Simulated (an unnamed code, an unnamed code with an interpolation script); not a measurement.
# Settings in Wannier-interpolated G0W0: KRb2InF6 (Fm-3m)

How do the Wannier model and the GW settings move the interpolated bands of KRb2InF6 (Fm-3m)?

Program: the unnamed code. Level of theory: maximally localised Wannier functions, LDA, plane waves, PAW; PAW set soft_1. Results are calculated unless marked as measured.

## 1. The starting structure

The structure is cubic, space group Fm-3m (No. 225). Conventional cell: a = 9.091 Å, b = 9.091 Å, c = 9.091 Å, α = 90.00°, β = 90.00°, γ = 90.00°. Nearest to K lie 6 F at 2.47 Å. Nearest to Rb lie 12 F at 3.22 Å. In has 6 F at 2.07 Å nearest. Nearest to F lie 1 In at 2.07 Å and 1 K at 2.47 Å and 4 Rb at 3.22 Å. Farther neighbours and most contacts between anions are not listed.

The cell and positions come from the Crystallography Open Database and are kept as given unless a step says otherwise.

## 2. Wannier model on 8×8×8

input.yaml

```yaml
crystal:
  lattice:
    - [0.0, 4.545515, 4.545515]
    - [4.545515, 0.0, 4.545515]
    - [4.545515, 4.545515, 0.0]
  atoms:
    - { symbol: K, position: [0.5, 0.5, 0.5] }
    - { symbol: Rb, position: [0.25, 0.25, 0.25] }
    - { symbol: Rb, position: [0.75, 0.75, 0.75] }
    - { symbol: In, position: [0.0, 0.0, 0.0] }
    - { symbol: F, position: [0.228, 0.228, 0.772] }
    - { symbol: F, position: [0.772, 0.772, 0.228] }
    - { symbol: F, position: [0.772, 0.228, 0.228] }
    - { symbol: F, position: [0.228, 0.772, 0.772] }
    - { symbol: F, position: [0.228, 0.772, 0.228] }
    - { symbol: F, position: [0.772, 0.228, 0.772] }
kpoints:
  mp_grid: { grid: [4, 4, 4] }
hamiltonian:
  xc: lda
  pseudopotentials: { kind: paw, paw: { folder: soft_1 }, xc_functional: pbe }
scf:
  occupations: { method: fixed }
  n_extra_bands: 99
output:
  wannier:
    kmesh: [8, 8, 8]
    projections:
      - { species: F, l: p, shell: 2 }
      - { species: In, l: s, shell: 5 }
      - { species: In, l: p, shell: 5 }
      - { species: Rb, l: s, shell: 5 }
    minimise: true
    write_hr: true
    seedname: w
    conv_tol: 1.0e-06
    max_iter: 20000
    stability_check: false
    disentanglement:
      window: [-1.11, 15.72]
      frozen_window: [-1.11, 9.45]
      conv_tol: 1.0e-08
```

Command:

```sh
$ dft run input.yaml --threads 2 --pin off --max-ram 92160MiB --backend cuda --events-out ev --progress --plain --runs-dir out --devices 1 --max-vram 13GiB
```

Numbers of over 12 decimals in the logs are rounded to 6 here.

Output:

```text
scf.n_extra_bands = 99 over 41 filled bands (N_el = 82.0): the run solves 140 bands
GPUs: using 1 of 1 available (devices: 1).
Engine: dft, x86_64-unknown-linux-gnu
Pseudopotentials: kind: paw
Pseudopotential: K, paw, valence charge 9, recommended cutoff 420 eV (normal), soft_1/K.paw
Pseudopotential: Rb, paw, valence charge 9, recommended cutoff 420 eV (normal), soft_1/Rb.paw
Pseudopotential: In, paw, valence charge 13, recommended cutoff 420 eV (normal), soft_1/In.paw
Pseudopotential: F, paw, valence charge 7, recommended cutoff 420 eV (normal), soft_1/F.paw
Functional definition: SPW92
  exchange = slater_x
  correlation = pw_c
device memory: the entry about to start is reckoned to put 3.5 GiB on a device that reports 48.5 GiB free (of which the cap on the GPU budget leaves the run 13.0 GiB)
GPU FFT provider: cuFFT
GPU libraries: cuBLAS 13.8.2, cuFFT 12.4.0, cuSOLVER 12.3.4
Crystal: 10 atoms, lattice volume = 187.836 Å³
Basis set: ecut = 420 eV, 3695 PW (Γ)
Bands: 140, of which v1, the nominal top of the filled ones, is band 41 counted from 1 (40 counted from 0)
Symmetry: 48 space group operations
Space group: Fm-3m (ITA 225), of the structure as read, at distance tolerance 5.7e-5 Å
k-points: 8 of 64
Non-local potential: K, projectors of the file, l = 0: 3, l = 1: 2, l = 2: 2
Non-local potential: Rb, projectors of the file, l = 0: 3, l = 1: 2, l = 2: 2
Non-local potential: In, projectors of the file, l = 0: 2, l = 1: 2, l = 2: 2, l = 3: 1
Non-local potential: F, projectors of the file, l = 0: 2, l = 1: 2, l = 2: 1
PAW form: soft (Blöchl's): semilocal exchange-correlation on the pseudo side does not see the compensation charge
PAW frozen core: K, regenerated for the run's functional, and the local potential with it (the file was generated under x = pbe(κ = 0.804, μ = 0.219515), c = pbe(β = 0.066725))
PAW frozen core: Rb, regenerated for the run's functional, and the local potential with it (the file was generated under x = pbe(κ = 0.804, μ = 0.219515), c = pbe(β = 0.066725))
PAW frozen core: In, regenerated for the run's functional, and the local potential with it (the file was generated under x = pbe(κ = 0.804, μ = 0.219515), c = pbe(β = 0.066725))
PAW frozen core: F, regenerated for the run's functional, and the local potential with it (the file was generated under x = pbe(κ = 0.804, μ = 0.219515), c = pbe(β = 0.066725))
PAW one-centre angular grid: K, 110 points (default); XC on 64 Gauss nodes
PAW one-centre angular grid: Rb, 110 points (default); XC on 64 Gauss nodes
PAW one-centre angular grid: In, 590 points (default); XC on 64 Gauss nodes
PAW one-centre angular grid: F, 110 points (default); XC on 64 Gauss nodes
[...]
SCF iter   3: F=—  HF=-18068.261534 eV  |F-HF|=—  |Δ(HF+E_count)|=    2.06e0  Δρ=1.58e-2  dr2=4.98e-1  ethr=3.10e-3  ⟨swp⟩=2.0  Hψ=1637  notcnv=0  defer=748
SCF iter   4: F=—  HF=-18068.122732 eV  |F-HF|=—  |Δ(HF+E_count)|=   1.39e-1  Δρ=4.04e-3  dr2=2.64e-2  ethr=6.08e-4  ⟨swp⟩=2.0  Hψ=1319  notcnv=0  defer=762
SCF iter   5: F=—  HF=-18068.120236 eV  |F-HF|=—  |Δ(HF+E_count)|=   2.50e-3  Δρ=1.25e-3  dr2=2.38e-3  ethr=3.22e-5  ⟨swp⟩=3.5  Hψ=721  notcnv=0  defer=774
SCF iter   6: F=—  HF=-18068.119566 eV  |F-HF|=—  |Δ(HF+E_count)|=   6.71e-4  Δρ=3.33e-4  dr2=1.93e-4  ethr=2.91e-6  ⟨swp⟩=2.0  Hψ=1560  notcnv=0  defer=773
SCF iter   7: F=—  HF=-18068.119645 eV  |F-HF|=—  |Δ(HF+E_count)|=   7.95e-5  Δρ=5.95e-5  dr2=7.62e-6  ethr=2.35e-7  ⟨swp⟩=2.0  Hψ=519  notcnv=0  defer=745
SCF iter   8: F=—  HF=-18068.119868 eV  |F-HF|=—  |Δ(HF+E_count)|=   2.22e-4  Δρ=5.38e-6  dr2=6.20e-8  ethr=1.22e-10  ⟨swp⟩=14.0  Hψ=9987  notcnv=0
SCF iter   9: F=-18068.119868 eV  HF=-18068.119868 eV  |F-HF|=2.69e-9  |Δ(HF+E_count)|=   2.54e-8  Δρ=1.52e-6  dr2=5.49e-9  ethr=7.56e-11  ⟨swp⟩=1.0  Hψ=1798  notcnv=0
SCF 1 converged in 9 iterations: F = -18068.119868 eV  dr2 = 5.49e-9
[...]
device memory: the entry about to start is reckoned to put 4.1 GiB (of the 4.2 GiB reckoned in all, the device holds 0.1 GiB already) on a device that reports 55.1 GiB free (of which the cap on the GPU budget leaves the run 12.9 GiB)
NSCF: frozen V_eff on 8 k-points
[...]
device memory: the entry about to start is reckoned to put 3.0 GiB on a device that reports 55.2 GiB free (of which the cap on the GPU budget leaves the run 13.0 GiB)
NSCF: frozen V_eff on 32 k-points
the Wannier pass solved 32 of the 512 points of its mesh, and has the states at the others by symmetry: states obtained by the crystal's operations at points that were solved too leave a residual of 3.99e-13 eV (read by the count's bands and the next), within 5.56e-6 eV
SCF converged after 9 iterations
Free energy (F): -18068.119868 eV
Harris-Foulkes:  -18068.119868 eV  (|F-HF|=2.69e-9)
Internal energy: -18068.119868 eV  (E = F + TS)
E sigma→0 (E₀):  -18068.119868 eV
Fermi energy:    1.209837 eV
--- Per-component energies (eV) ---
  E_band       = -539.817426
  E_kinetic    = 2016.975687
  E_local      = -7076.267808  (includes V_loc(G=0)·N_el)
  E_nonlocal   = 1267.608504
  E_hartree    = 2596.261243
  E_xc         = -970.730050
  E_vxc        = -1095.774671  (∫ρ·V_xc dr)
  E_paw        = -11023.948310  (= ΣΔE_a)
  E_vpaw       = -844.881674  (= ΣTr[D̂ρ^β])
  E_aug_tail   = 0.004499  (compensation charges beyond the density's cutoff)
  E_ewald      = -4879.787696
  E_core_change = 1.764063  (= ΣΔE_core)
  E_smearing   = -0.000000  (= −TS)
  E_closure    = 0.000000  (closes the sum)
  Σ components = -18068.119868   (vs F -18068.119868, Δ=0.00e0)
--- Band table (eV; the first three rows and the last of 8) ---
  k-point 0: bands = [... 37 lower, 0.9073, 1.0929, 1.0929, 1.0929, 6.4496, 10.0176, 10.0176, 10.2629, ... 95 higher]
  k-point 1: bands = [... 37 lower, 1.0199, 1.0504, 1.0926, 1.0926, 7.0204, 9.7182, 10.3142, 10.3142, ... 95 higher]
  k-point 2: bands = [... 37 lower, 0.9480, 0.9943, 1.2098, 1.2098, 7.8587, 9.1050, 10.8037, 10.8037, ... 95 higher]
  k-point 7: bands = [... 37 lower, 0.7986, 0.9802, 0.9802, 1.1076, 8.0534, 9.7142, 9.7142, 10.5092, ... 95 higher]
```

Run time: 25 s. Hardware: 1 × NVIDIA H100 80GB HBM3 (shared by 6 runs) with 2 threads of AMD EPYC 7R13 (Zen 3), shared host; peak memory 2.3 GiB.

The run ended with an error after its SCF cycle had converged; no result of it is taken.

## 3. Wannier model on 8×8×8

Localised functions give a small Hamiltonian that interpolates between mesh points at no cost.

input.yaml, as its differences from that of step 2:

```diff
@@ -31,2 +31,3 @@
       - { species: In, l: p, shell: 5 }
+      - { species: K, l: s, shell: 4 }
       - { species: Rb, l: s, shell: 5 }
@@ -39,4 +40,4 @@
     disentanglement:
-      window: [-1.11, 15.72]
-      frozen_window: [-1.11, 9.45]
+      window: [-1.11, 31.95]
+      frozen_window: [-1.11, 9.95]
       conv_tol: 1.0e-08
```

Output:

```text
[...]
GPUs: using 1 of 1 available (devices: 1).
[...]
GPU FFT provider: cuFFT
GPU libraries: cuBLAS 13.8.2, cuFFT 12.4.0, cuSOLVER 12.3.4
Crystal: 10 atoms, lattice volume = 187.836 Å³
Basis set: ecut = 420 eV, 3695 PW (Γ)
Bands: 140, of which v1, the nominal top of the filled ones, is band 41 counted from 1 (40 counted from 0)
Symmetry: 48 space group operations
[...]
k-points: 8 of 64
[...]
GPU buffer pool allocated for 91125 grid points (all kernels)
[...]
SCF iter   1: F=—  HF=-18079.782846 eV  |F-HF|=—  |Δ(HF+E_count)|=         —  Δρ=1.55e-1  dr2=3.91e1  ethr=3.10e-3  ⟨swp⟩=4.4  Hψ=4073  notcnv=0  defer=740
[...]
SCF iter   9: F=-18068.119868 eV  HF=-18068.119868 eV  |F-HF|=2.69e-9  |Δ(HF+E_count)|=   2.54e-8  Δρ=1.52e-6  dr2=5.49e-9  ethr=7.56e-11  ⟨swp⟩=1.0  Hψ=1798  notcnv=0
SCF 1 converged in 9 iterations: F = -18068.119868 eV  dr2 = 5.49e-9
[...]
NSCF: frozen V_eff on 8 k-points
[...]
SCF converged after 9 iterations
Free energy (F): -18068.119868 eV
[...]
Internal energy: -18068.119868 eV  (E = F + TS)
E sigma→0 (E₀):  -18068.119868 eV
Fermi energy:    1.209837 eV
[...]
--- Band table (eV; the first three rows and the last of 8) ---
  k-point 0: bands = [... 37 lower, 0.9073, 1.0929, 1.0929, 1.0929, 6.4496, 10.0176, 10.0176, 10.2629, ... 95 higher]
  k-point 1: bands = [... 37 lower, 1.0199, 1.0504, 1.0926, 1.0926, 7.0204, 9.7182, 10.3142, 10.3142, ... 95 higher]
  k-point 2: bands = [... 37 lower, 0.9480, 0.9943, 1.2098, 1.2098, 7.8587, 9.1050, 10.8037, 10.8037, ... 95 higher]
  k-point 7: bands = [... 37 lower, 0.7986, 0.9802, 0.9802, 1.1076, 8.0534, 9.7142, 9.7142, 10.5092, ... 95 higher]
Wannier search: line search 1 of at most 20000: gauge-dependent spread (as the search counts it) 13.6617947 Å², largest recent change 4.1e0 Å² against conv_tol 1.0e-6 Å², 0 stops escaped
[...]
```

Wall time 63 s (1 × NVIDIA H100 80GB HBM3 (shared by 6 runs) with 2 threads); peak memory 2.9 GiB.

This step gave:

```
gauge-invariant spread     : 44.11 Å²
diagonal spread            : 0.02823 Å²
off-diagonal spread        : 4.874 Å²
total spread               : 49.01 Å²
least projectability       : 3.81e-5
localisation steps         : 141
disentanglement steps      : 417
r.m.s. interpolation error : 0.003585 eV
r.m.s. error near the gap  : 0.003622 eV
```

Near the gap the model misses directly solved bands by 3.6 meV r.m.s. and by 68 meV at most in the window tested. This tests the starting bands, not the corrections carried with them.

Frozen up to 8.74 eV; above it the model need not follow the bands. The electronic bands at the labelled points (eV, zero at the valence-band top):

```
    point  band 38  band 39  band 40  band 41  band 42  band 43  band 44  band 45
        Γ    -0.30    -0.12    -0.12    -0.12     5.24     9.17    10.78    10.78
  halfway    -0.24    -0.24    -0.14    -0.12     5.95     8.33    11.30    11.30
        X    -0.40    -0.40    -0.30    -0.13     6.75     7.96    10.04    11.65
  halfway    -0.39    -0.38    -0.24    -0.14     6.78     8.05     9.54    11.62
        U    -0.34    -0.33    -0.18    -0.13     6.81     8.25     8.70    11.56
jump to K    -0.34    -0.33    -0.18    -0.13     6.81     8.25     8.70    11.56
  halfway    -0.23    -0.20    -0.17    -0.03     6.04     8.43    10.22    11.15
        Γ    -0.30    -0.12    -0.12    -0.12     5.24     9.17    10.78    10.78
  halfway    -0.19    -0.16    -0.12    -0.12     5.81     8.51    10.95    11.07
        L    -0.26    -0.22     0.00     0.00     6.65     7.90    10.15    11.32
  halfway    -0.24    -0.23    -0.18    -0.05     6.74     8.16     9.00    11.34
        W    -0.41    -0.23    -0.23    -0.10     6.84     8.50     8.50    10.91
  halfway    -0.41    -0.34    -0.19    -0.15     6.80     8.11     9.22    11.24
        X    -0.40    -0.40    -0.30    -0.13     6.75     7.96    10.04    11.65
```

The same for Kohn-Sham, solved directly:

```
point  band 38  band 39  band 40  band 41  band 42  band 43  band 44  band 45
    Γ    -0.30    -0.12    -0.12    -0.12     5.24     8.81     8.81     9.05
    X    -0.40    -0.40    -0.30    -0.13     6.75     7.96     9.16     9.37
    U    -0.34    -0.33    -0.18    -0.13     6.81     8.25     8.70     9.43
    K    -0.34    -0.33    -0.18    -0.13     6.81     8.25     8.70     9.43
    Γ    -0.30    -0.12    -0.12    -0.12     5.24     8.81     8.81     9.05
    L    -0.26    -0.22     0.00     0.00     6.65     7.90     9.59     9.59
    W    -0.41    -0.23    -0.23    -0.10     6.84     8.50     8.50     9.30
    X    -0.40    -0.40    -0.30    -0.13     6.75     7.96     9.16     9.37
```

## 4. Wannier model on 4×4×4

input.yaml, as its differences from that of step 3:

```diff
@@ -26,3 +26,3 @@
   wannier:
-    kmesh: [8, 8, 8]
+    kmesh: [4, 4, 4]
     projections:
```

Output:

```text
[...]
GPUs: using 1 of 1 available (devices: 1).
[...]
GPU FFT provider: cuFFT
GPU libraries: cuBLAS 13.8.2, cuFFT 12.4.0, cuSOLVER 12.3.4
Crystal: 10 atoms, lattice volume = 187.836 Å³
Basis set: ecut = 420 eV, 3695 PW (Γ)
Bands: 140, of which v1, the nominal top of the filled ones, is band 41 counted from 1 (40 counted from 0)
Symmetry: 48 space group operations
[...]
k-points: 8 of 64
[...]
GPU buffer pool allocated for 91125 grid points (all kernels)
[...]
SCF iter   1: F=—  HF=-18079.782846 eV  |F-HF|=—  |Δ(HF+E_count)|=         —  Δρ=1.55e-1  dr2=3.91e1  ethr=3.10e-3  ⟨swp⟩=4.4  Hψ=4073  notcnv=0  defer=740
[...]
SCF iter   9: F=-18068.119868 eV  HF=-18068.119868 eV  |F-HF|=2.69e-9  |Δ(HF+E_count)|=   2.54e-8  Δρ=1.52e-6  dr2=5.49e-9  ethr=7.56e-11  ⟨swp⟩=1.0  Hψ=1798  notcnv=0
SCF 1 converged in 9 iterations: F = -18068.119868 eV  dr2 = 5.49e-9
[...]
SCF converged after 9 iterations
Free energy (F): -18068.119868 eV
[...]
Internal energy: -18068.119868 eV  (E = F + TS)
E sigma→0 (E₀):  -18068.119868 eV
Fermi energy:    1.209837 eV
[...]
--- Band table (eV; the first three rows and the last of 8) ---
  k-point 0: bands = [... 37 lower, 0.9073, 1.0929, 1.0929, 1.0929, 6.4496, 10.0176, 10.0176, 10.2629, ... 95 higher]
  k-point 1: bands = [... 37 lower, 1.0199, 1.0504, 1.0926, 1.0926, 7.0204, 9.7182, 10.3142, 10.3142, ... 95 higher]
  k-point 2: bands = [... 37 lower, 0.9480, 0.9943, 1.2098, 1.2098, 7.8587, 9.1050, 10.8037, 10.8037, ... 95 higher]
  k-point 7: bands = [... 37 lower, 0.7986, 0.9802, 0.9802, 1.1076, 8.0534, 9.7142, 9.7142, 10.5092, ... 95 higher]
[...]
```

Wall time 19 s (1 × NVIDIA H100 80GB HBM3 (shared by 6 runs) with 2 threads); peak memory 1.2 GiB; 17 s of CPU time.

This step gave:

- gauge-invariant spread: 39.67 Å²
- diagonal spread: 0.03841 Å²
- off-diagonal spread: 4.226 Å²
- total spread: 43.93 Å²
- least projectability: 3.55e-5
- localisation steps: 52
- disentanglement steps: 211
- r.m.s. interpolation error: 0.01535 eV
- r.m.s. error near the gap: 0.01552 eV

Near the gap the model misses directly solved bands by 15.5 meV r.m.s. and by 267 meV at most in the window tested. This tests the starting bands, not the corrections carried with them.

Frozen up to 8.74 eV; above it the model need not follow the bands. The electronic bands at the labelled points (eV, zero at the valence-band top; v1 is the highest filled band, c1 the lowest empty one):

```
    point     v4     v3     v2     v1    c1    c2     c3     c4
        Γ  -0.30  -0.12  -0.12  -0.12  5.24  9.18  11.56  11.56
  halfway  -0.24  -0.24  -0.14  -0.12  5.95  8.33  11.79  11.86
        X  -0.40  -0.40  -0.30  -0.13  6.75  7.96  10.96  12.12
  halfway  -0.39  -0.38  -0.24  -0.14  6.78  8.00  10.25  12.10
        U  -0.34  -0.33  -0.18  -0.13  6.81  8.31   9.17  12.04
jump to K  -0.34  -0.33  -0.18  -0.13  6.81  8.31   9.17  12.04
  halfway  -0.23  -0.20  -0.17  -0.03  6.05  8.43  10.76  11.84
        Γ  -0.30  -0.12  -0.12  -0.12  5.24  9.18  11.56  11.56
  halfway  -0.19  -0.16  -0.12  -0.12  5.81  8.51  11.31  11.78
        L  -0.26  -0.22   0.00   0.00  6.65  7.90  10.51  11.91
  halfway  -0.24  -0.23  -0.17  -0.05  6.72  8.19   9.54  11.90
        W  -0.41  -0.23  -0.23  -0.10  6.84  8.50   8.50  11.55
  halfway  -0.41  -0.34  -0.19  -0.15  6.80  8.03   9.82  11.79
        X  -0.40  -0.40  -0.30  -0.13  6.75  7.96  10.96  12.12
```

The same for Kohn-Sham, solved directly:

```
point     v4     v3     v2     v1    c1    c2    c3    c4
    Γ  -0.30  -0.12  -0.12  -0.12  5.24  8.81  8.81  9.05
    X  -0.40  -0.40  -0.30  -0.13  6.75  7.96  9.16  9.37
    U  -0.34  -0.33  -0.18  -0.13  6.81  8.25  8.70  9.43
    K  -0.34  -0.33  -0.18  -0.13  6.81  8.25  8.70  9.43
    Γ  -0.30  -0.12  -0.12  -0.12  5.24  8.81  8.81  9.05
    L  -0.26  -0.22   0.00   0.00  6.65  7.90  9.59  9.59
    W  -0.41  -0.23  -0.23  -0.10  6.84  8.50  8.50  9.30
    X  -0.40  -0.40  -0.30  -0.13  6.75  7.96  9.16  9.37
```

(Continued in part 2 of 2.)

[Paths, hosts, dates, memory and timing lines, banners, echoed tables and standing remarks are left out of the program output.]

[Logs are printed without paths, hosts, clocks, repeated set-up lines and the standing remarks that a program may print on its own settings, such as how far it seeks lower states.]

[Runs of the session that timed out or met a known fault of the program may be left out.]

[Hosts, paths, dates, database ids (printed as entryN), source tags and the programs' standing remarks are cut or masked in the printed files.]
